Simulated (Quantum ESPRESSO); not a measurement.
# Grüneisen parameters and expansion of KI (Fm-3m), part 2 of 9

Wanted: mode Grüneisen parameters of KI and a free-energy fit over volumes.

What experiment has found for this phase:
- volume expansion coefficient 113.7 1e-6/K near room temperature (given in “Descriptors for thermal expansion in solids”, 2017, arXiv:1701.03966)

Quantum ESPRESSO 7.5; DFT PBE+D3(BJ), scalar-relativistic, plane waves, GBRV ultrasoft pseudopotentials.

So far. Step 2 (A first coarse run): The start is under -0.78 GPa at this level and looks like an insulator or semiconductor on this mesh.

## 3. Relaxation

The vibrations must be taken about the equilibrium of this functional, not about the starting cell, so the structure is relaxed.

relax.in

```
&control
   calculation = 'vc-relax'
   prefix = 'x'
   outdir = './tmp'
   pseudo_dir = './pseudo'
   tprnfor = .true.
   tstress = .true.
   forc_conv_thr = 2.0d-05
   etot_conv_thr = 1.0d-07
   nstep = 40
/
&system
   ibrav = 0
   nat = 2
   ntyp = 2
   ecutwfc = 40.0
   ecutrho = 240.0
   occupations = 'fixed'
   nbnd = 10
   vdw_corr = 'grimme-d3'
   dftd3_version = 4
   dftd3_threebody = .false.
/
&electrons
   conv_thr = 1.0d-11
   mixing_beta = 0.7
   electron_maxstep = 100
/
&ions
/
&cell
   press_conv_thr = 0.1
/
ATOMIC_SPECIES
 K      39.0983  K.upf
 I     126.9045  I.upf
CELL_PARAMETERS angstrom
     0.000000000    3.532775000    3.532775000
     3.532775000    0.000000000    3.532775000
     3.532775000    3.532775000    0.000000000
ATOMIC_POSITIONS crystal
 K      0.000000000   0.000000000   0.000000000
 I      0.500000000   0.500000000   0.500000000
K_POINTS automatic
 6 6 6 0 0 0
```

The run is started by

```sh
OMP_NUM_THREADS=1 mpirun -n 4 pw.x -nk 4 -in relax.in > relax.out
```

What it wrote:

```text
[banner, memory and clock lines left out]
Program PWSCF v.7.5

     Message from routine setup:
     using ibrav=0 with symmetry is DISCOURAGED, use correct ibrav instead

     G-vector sticks info

     bravais-lattice index     =            0
     lattice parameter (alat)  =       9.4413  a.u.
     unit-cell volume          =     595.0789 (a.u.)^3
     number of atoms/cell      =            2
     number of atomic types    =            2
     number of electrons       =        16.00
     number of Kohn-Sham states=           10
     kinetic-energy cutoff     =      40.0000  Ry
     charge density cutoff     =     240.0000  Ry
     scf convergence threshold =      1.0E-11
     mixing beta               =       0.7000
     number of iterations used =            8  plain     mixing
     energy convergence thresh.=      1.0E-07
     force convergence thresh. =      2.0E-05
     press convergence thresh. =      1.0E-01
     Exchange-correlation= SLA  PW   PBE  PBE
                           (   1   4   3   4   0   0   0)
     nstep                     =           40

     celldm(1)=   9.441258  celldm(2)=   0.000000  celldm(3)=   0.000000
     celldm(4)=   0.000000  celldm(5)=   0.000000  celldm(6)=   0.000000

     crystal axes: (cart. coord. in units of alat)
               a(1) = (   0.000000   0.707107   0.707107 )
               a(2) = (   0.707107   0.000000   0.707107 )
               a(3) = (   0.707107   0.707107   0.000000 )

     reciprocal axes: (cart. coord. in units 2 pi/alat)
               b(1) = ( -0.707107  0.707107  0.707107 )
               b(2) = (  0.707107 -0.707107  0.707107 )
               b(3) = (  0.707107  0.707107 -0.707107 )

     PseudoPot. # 1 for K  read from file:
     ./pseudo/K.upf
     Pseudo is Ultrasoft + core correction, Zval =  9.0
     Using radial grid of  841 points,  6 beta functions with:
                l(1) =   0
                l(2) =   0
                l(3) =   1
                l(4) =   1
                l(5) =   2
                l(6) =   2
     Q(r) pseudized with  6 coefficients,  rinner =    1.500   1.500   1.500
                                                       1.500   1.500

     PseudoPot. # 2 for I  read from file:
     ./pseudo/I.upf
     Pseudo is Ultrasoft + core correction, Zval =  7.0
     Using radial grid of  893 points,  6 beta functions with:
                l(1) =   0
                l(2) =   0
                l(3) =   1
                l(4) =   1
                l(5) =   2
                l(6) =   2
     Q(r) pseudized with  8 coefficients,  rinner =    1.500   1.500   1.500
                                                       1.500   1.500

     atomic species   valence    mass     pseudopotential
     K                 9.00    39.09830     K ( 1.00)
     I                 7.00   126.90450     I ( 1.00)

     48 Sym. Ops., with inversion, found

   Cartesian axes

     site n.     atom                  positions (alat units)
         1        K      tau(   1) = (   0.0000000   0.0000000   0.0000000  )
         2        I      tau(   2) = (   0.7071068   0.7071068   0.7071068  )

     DFT-D3 Dispersion Correction (no 3-body):
       Reference C6 values for interpolation:

         atom   Coordination number   C6
         K          0.000          9967.00
         K          0.977           676.04
         I          0.000           703.93
         I          0.997           717.00

       Values used:

         atom   Coordination number  R0_AB[au]  C6      C8
         K          8.994            4.007    676.04 129074.98
         I          5.753            3.532    717.00  65856.01

         Molecular C6 ( Ry / a.u.^6 ) =      2705.92

     number of k points=    16
                       cart. coord. in units 2pi/alat
        k(    1) = (   0.0000000   0.0000000   0.0000000), wk =   0.0092593
        k(    2) = (   0.1178511   0.1178511  -0.1178511), wk =   0.0740741
        k(    3) = (   0.2357023   0.2357023  -0.2357023), wk =   0.0740741
        k(    4) = (  -0.3535534  -0.3535534   0.3535534), wk =   0.0370370
        k(    5) = (   0.2357023   0.0000000  -0.0000000), wk =   0.0555556
        k(    6) = (   0.3535534   0.1178511  -0.1178511), wk =   0.2222222
        k(    7) = (  -0.2357023  -0.4714045   0.4714045), wk =   0.2222222
        k(    8) = (  -0.1178511  -0.3535534   0.3535534), wk =   0.2222222
        k(    9) = (   0.0000000  -0.2357023   0.2357023), wk =   0.1111111
        k(   10) = (   0.4714045   0.0000000  -0.0000000), wk =   0.0555556
        k(   11) = (  -0.1178511  -0.5892557   0.5892557), wk =   0.2222222
        k(   12) = (  -0.0000000  -0.4714045   0.4714045), wk =   0.1111111
        k(   13) = (  -0.7071068   0.0000000   0.0000000), wk =   0.0277778
        k(   14) = (  -0.2357023  -0.4714045   0.7071068), wk =   0.2222222
        k(   15) = (  -0.1178511  -0.3535534   0.5892557), wk =   0.2222222
        k(   16) = (  -0.7071068   0.2357023   0.0000000), wk =   0.1111111

     Dense  grid:    37461 G-vectors     FFT dimensions: (  48,  48,  48)

     Smooth grid:    20179 G-vectors     FFT dimensions: (  40,  40,  40)

     Check: negative core charge=   -0.000002

     Initial potential from superposition of free atoms

     starting charge      15.4965, renormalised to      16.0000
     Starting wfcs are   12 randomized atomic wfcs

     per-process dynamical memory:    62.8 Mb

     Self-consistent Calculation

     iteration #  1     ecut=    40.00 Ry     beta= 0.70
     Davidson diagonalization with overlap
     ethr =  1.00E-02,  avg # of iterations =  5.3

     Threshold (ethr) on eigenvalues was too large:
     Diagonalizing with lowered threshold

     Davidson diagonalization with overlap
     ethr =  5.75E-04,  avg # of iterations =  3.5

     total energy              =    -122.86226439 Ry
     estimated scf accuracy    <       0.08649657 Ry

     iteration #  2     ecut=    40.00 Ry     beta= 0.70
     Davidson diagonalization with overlap
     ethr =  5.41E-04,  avg # of iterations =  3.2

     total energy              =    -122.88971995 Ry
     estimated scf accuracy    <       0.00666708 Ry

     iteration #  3     ecut=    40.00 Ry     beta= 0.70
     Davidson diagonalization with overlap
     ethr =  4.17E-05,  avg # of iterations =  9.7

     total energy              =    -122.89241696 Ry
     estimated scf accuracy    <       0.00096886 Ry

     iteration #  4     ecut=    40.00 Ry     beta= 0.70
     Davidson diagonalization with overlap
     ethr =  6.06E-06,  avg # of iterations =  6.7

     total energy              =    -122.89284531 Ry
     estimated scf accuracy    <       0.00039148 Ry

[...]
Using radial grid of  893 points,  6 beta functions with:
                l(1) =   0
                l(2) =   0
                l(3) =   1
                l(4) =   1
                l(5) =   2
                l(6) =   2
     Q(r) pseudized with  8 coefficients,  rinner =    1.500   1.500   1.500
[...]
atomic species   valence    mass     pseudopotential
     K                 9.00    39.09830     K ( 1.00)
     I                 7.00   126.90450     I ( 1.00)

     48 Sym. Ops., with inversion, found

   Cartesian axes

     site n.     atom                  positions (alat units)
         1        K      tau(   1) = (   0.0000000  -0.0000000  -0.0000000  )
         2        I      tau(   2) = (   0.6950842   0.6950842   0.6950842  )

     DFT-D3 Dispersion Correction (no 3-body):
       Reference C6 values for interpolation:

         atom   Coordination number   C6
         K          0.000          9967.00
         K          0.977           676.04
         I          0.000           703.93
         I          0.997           717.00

       Values used:

         atom   Coordination number  R0_AB[au]  C6      C8
         K          9.779            4.007    676.04 129074.98
         I          5.895            3.532    717.00  65856.01

         Molecular C6 ( Ry / a.u.^6 ) =      2705.92

     number of k points=    16
                       cart. coord. in units 2pi/alat
[...]
k(    9) = (   0.0000000  -0.2397791   0.2397791), wk =   0.1111111
        k(   10) = (   0.4795582  -0.0000000   0.0000000), wk =   0.0555556
        k(   11) = (  -0.1198896  -0.5994478   0.5994478), wk =   0.2222222
        k(   12) = (   0.0000000  -0.4795582   0.4795582), wk =   0.1111111
        k(   13) = (  -0.7193373   0.0000000  -0.0000000), wk =   0.0277778
        k(   14) = (  -0.2397791  -0.4795582   0.7193373), wk =   0.2222222
        k(   15) = (  -0.1198896  -0.3596687   0.5994478), wk =   0.2222222
        k(   16) = (  -0.7193373   0.2397791  -0.0000000), wk =   0.1111111

     Dense  grid:    35557 G-vectors     FFT dimensions: (  45,  45,  45)

     Smooth grid:    19339 G-vectors     FFT dimensions: (  40,  40,  40)

     Check: negative core charge=   -0.000002

     Initial potential from superposition of free atoms

     starting charge      15.4965, renormalised to      16.0000
     Starting wfcs are   12 randomized atomic wfcs

     per-process dynamical memory:    59.7 Mb

     Self-consistent Calculation

[...]
c_bands:  1 eigenvalues not converged
     c_bands:  1 eigenvalues not converged
     c_bands:  2 eigenvalues not converged
     c_bands:  2 eigenvalues not converged
[...]
total energy              =    -122.89286535 Ry
[...]
iteration #  9     ecut=    40.00 Ry     beta= 0.70
     Davidson diagonalization with overlap
     ethr =  4.75E-10,  avg # of iterations =  6.8

     total energy              =    -122.89286542 Ry
     estimated scf accuracy    <          7.4E-09 Ry

     iteration # 10     ecut=    40.00 Ry     beta= 0.70
     Davidson diagonalization with overlap
     ethr =  4.65E-11,  avg # of iterations =  5.5

     total energy              =    -122.89286543 Ry
     estimated scf accuracy    <          2.0E-09 Ry

     iteration # 11     ecut=    40.00 Ry     beta= 0.70
     Davidson diagonalization with overlap
     ethr =  1.27E-11,  avg # of iterations =  2.9

     total energy              =    -122.89286543 Ry
     estimated scf accuracy    <          6.3E-11 Ry

     iteration # 12     ecut=    40.00 Ry     beta= 0.70
     Davidson diagonalization with overlap
     ethr =  3.92E-13,  avg # of iterations = 12.2

     total energy              =    -122.89286543 Ry
     estimated scf accuracy    <          2.2E-11 Ry

     iteration # 13     ecut=    40.00 Ry     beta= 0.70
     Davidson diagonalization with overlap
     ethr =  1.38E-13,  avg # of iterations =  1.9

     total energy              =    -122.89286543 Ry
     estimated scf accuracy    <          2.3E-11 Ry

     iteration # 14     ecut=    40.00 Ry     beta= 0.70
     Davidson diagonalization with overlap
     ethr =  1.38E-13,  avg # of iterations =  2.0

     total energy              =    -122.89286543 Ry
     estimated scf accuracy    <          1.7E-12 Ry

     iteration # 15     ecut=    40.00 Ry     beta= 0.70
     Davidson diagonalization with overlap
     ethr =  1.00E-13,  avg # of iterations =  1.1

     total energy              =    -122.89286543 Ry
     estimated scf accuracy    <          1.1E-12 Ry

     iteration # 16     ecut=    40.00 Ry     beta= 0.70
     Davidson diagonalization with overlap
     ethr =  1.00E-13,  avg # of iterations =  1.2

     End of self-consistent calculation

          k = 0.0000 0.0000 0.0000 (  2421 PWs)   bands (ev):

[...]
k = 0.1199 0.1199-0.1199 (  2415 PWs)   bands (ev):

[...]
k = 0.2398 0.2398-0.2398 (  2424 PWs)   bands (ev):

[...]
k =-0.3597-0.3597 0.3597 (  2392 PWs)   bands (ev):

[...]
k = 0.2398-0.0000 0.0000 (  2429 PWs)   bands (ev):

[...]
k = 0.3597 0.1199-0.1199 (  2417 PWs)   bands (ev):

[...]
k =-0.2398-0.4796 0.4796 (  2422 PWs)   bands (ev):

[...]
k =-0.1199-0.3597 0.3597 (  2419 PWs)   bands (ev):

[...]
k = 0.0000-0.2398 0.2398 (  2411 PWs)   bands (ev):

   -26.6937 -10.2880 -10.1938 -10.1812  -8.6626   0.8743   1.4583   1.4921
     7.2031   7.9806

          k = 0.4796-0.0000 0.0000 (  2397 PWs)   bands (ev):

   -26.6926 -10.2615 -10.1990 -10.1990  -8.6703   0.6982   1.4124   1.4124
     6.8582   7.5796

          k =-0.1199-0.5994 0.5994 (  2404 PWs)   bands (ev):

   -26.6919 -10.2638 -10.2137 -10.1999  -8.6410   0.6793   1.1599   1.3350
     7.0084   8.1085

          k = 0.0000-0.4796 0.4796 (  2390 PWs)   bands (ev):

   -26.6919 -10.2939 -10.2222 -10.1923  -8.5833   0.7261   0.9095   1.3065
     7.7272   8.8942

          k =-0.7193 0.0000-0.0000 (  2450 PWs)   bands (ev):

   -26.6917 -10.2396 -10.2058 -10.2058  -8.6908   0.6504   1.3319   1.3319
     6.5779   7.6170

          k =-0.2398-0.4796 0.7193 (  2409 PWs)   bands (ev):

   -26.6924 -10.2977 -10.2068 -10.1935  -8.6029   0.6455   1.2167   1.3077
     7.5905   8.1700

          k =-0.1199-0.3597 0.5994 (  2412 PWs)   bands (ev):

   -26.6919 -10.2961 -10.2126 -10.2009  -8.5833   0.6733   1.0302   1.2355
     8.0396   8.3653

          k =-0.7193 0.2398-0.0000 (  2410 PWs)   bands (ev):

   -26.6917 -10.2399 -10.2304 -10.2136  -8.6307   0.7845   1.1169   1.1287
     7.3635   8.2618

     highest occupied, lowest unoccupied level (ev):     1.7277    5.8145

!    total energy              =    -122.89286543 Ry
     estimated scf accuracy    <          3.5E-14 Ry

     The total energy is the sum of the following terms:
     one-electron contribution =     -28.22455268 Ry
     hartree contribution      =      18.79206270 Ry
     xc contribution           =     -57.55143050 Ry
     ewald contribution        =     -55.87366928 Ry
     DFT-D3 Dispersion         =      -0.03527568 Ry

     convergence has been achieved in  16 iterations

     Forces acting on atoms (cartesian axes, Ry/au):

     atom    1 type  1   force =    -0.00000000    0.00000000   -0.00000000
     atom    2 type  2   force =     0.00000000   -0.00000000    0.00000000

     Total force =     0.000000     Total SCF correction =     0.000000

     Computing stress (Cartesian axis) and pressure

          total   stress  (Ry/bohr**3)                   (kbar)     P=       -1.30
  -0.00000883   0.00000000  -0.00000000           -1.30        0.00       -0.00
   0.00000000  -0.00000883   0.00000000            0.00       -1.30        0.00
   0.00000000   0.00000000  -0.00000883            0.00        0.00       -1.30

     XML data file, charge density, pseudopotentials, collected wavefunctions
```

Wall time 49 s (4 MPI ranks of Intel Xeon Platinum 8259CL at 2.50GHz (Skylake/Cascade Lake), shared host).

The steps of the relaxation:

| step | energy less that of the first step (eV) | largest force (eV/Å) | volume (Å³) |
| --- | --- | --- | --- |
| 1 | 0.0000 | 0.0000 | 88.18 |
| 2 | -0.0016 | 0.0000 | 87.83 |
| 3 | -0.0039 | 0.0000 | 87.31 |
| 4 | -0.0067 | 0.0000 | 86.53 |
| 5 | -0.0096 | 0.0000 | 85.37 |
| 6 | -0.0112 | 0.0000 | 83.67 |
| 7 | -0.0112 | 0.0000 | 83.76 |
| 8 | 0.0002 | 0.0000 | 83.76 |

| conventional cell, symmetrised | before | after | change |
| --- | --- | --- | --- |
| a (Å) | 7.066 | 6.945 | -1.7 % |
| b (Å) | 7.066 | 6.945 | -1.7 % |
| c (Å) | 7.066 | 6.945 | -1.7 % |
| volume (Å³/atom) | 44.09 | 41.88 | -5.0 % |

Final coordinates:

```
K I
1.0
     0.00000    3.47271    3.47271
     3.47271    0.00000    3.47271
     3.47271    3.47271    0.00000
K I
1 1
Direct
  0.00000 0.00000 0.00000
  0.50000 0.50000 0.50000
```

Numbers from this step:

```
volume per atom   : 41.88 Å³
pressure          : -0.13 GPa
gap on the k-mesh : 4.087 eV
```

After the last step pw.x solved the final cell once more on a basis chosen for it, which moves the energy without moving the atoms.

[end of part 2 of 9]

[Logs are printed without paths, hosts, clocks, repeated set-up lines and the standing remarks that a program may print on its own settings, such as how far it seeks lower states.]

[Hosts, paths, dates, database ids (printed as entryN), source tags and the programs' standing remarks are cut or masked in the printed files.]

[A step with changed settings may run another functional than the one named; its input shows which.]

[Of the runs on displaced cells, only some may be shown.]
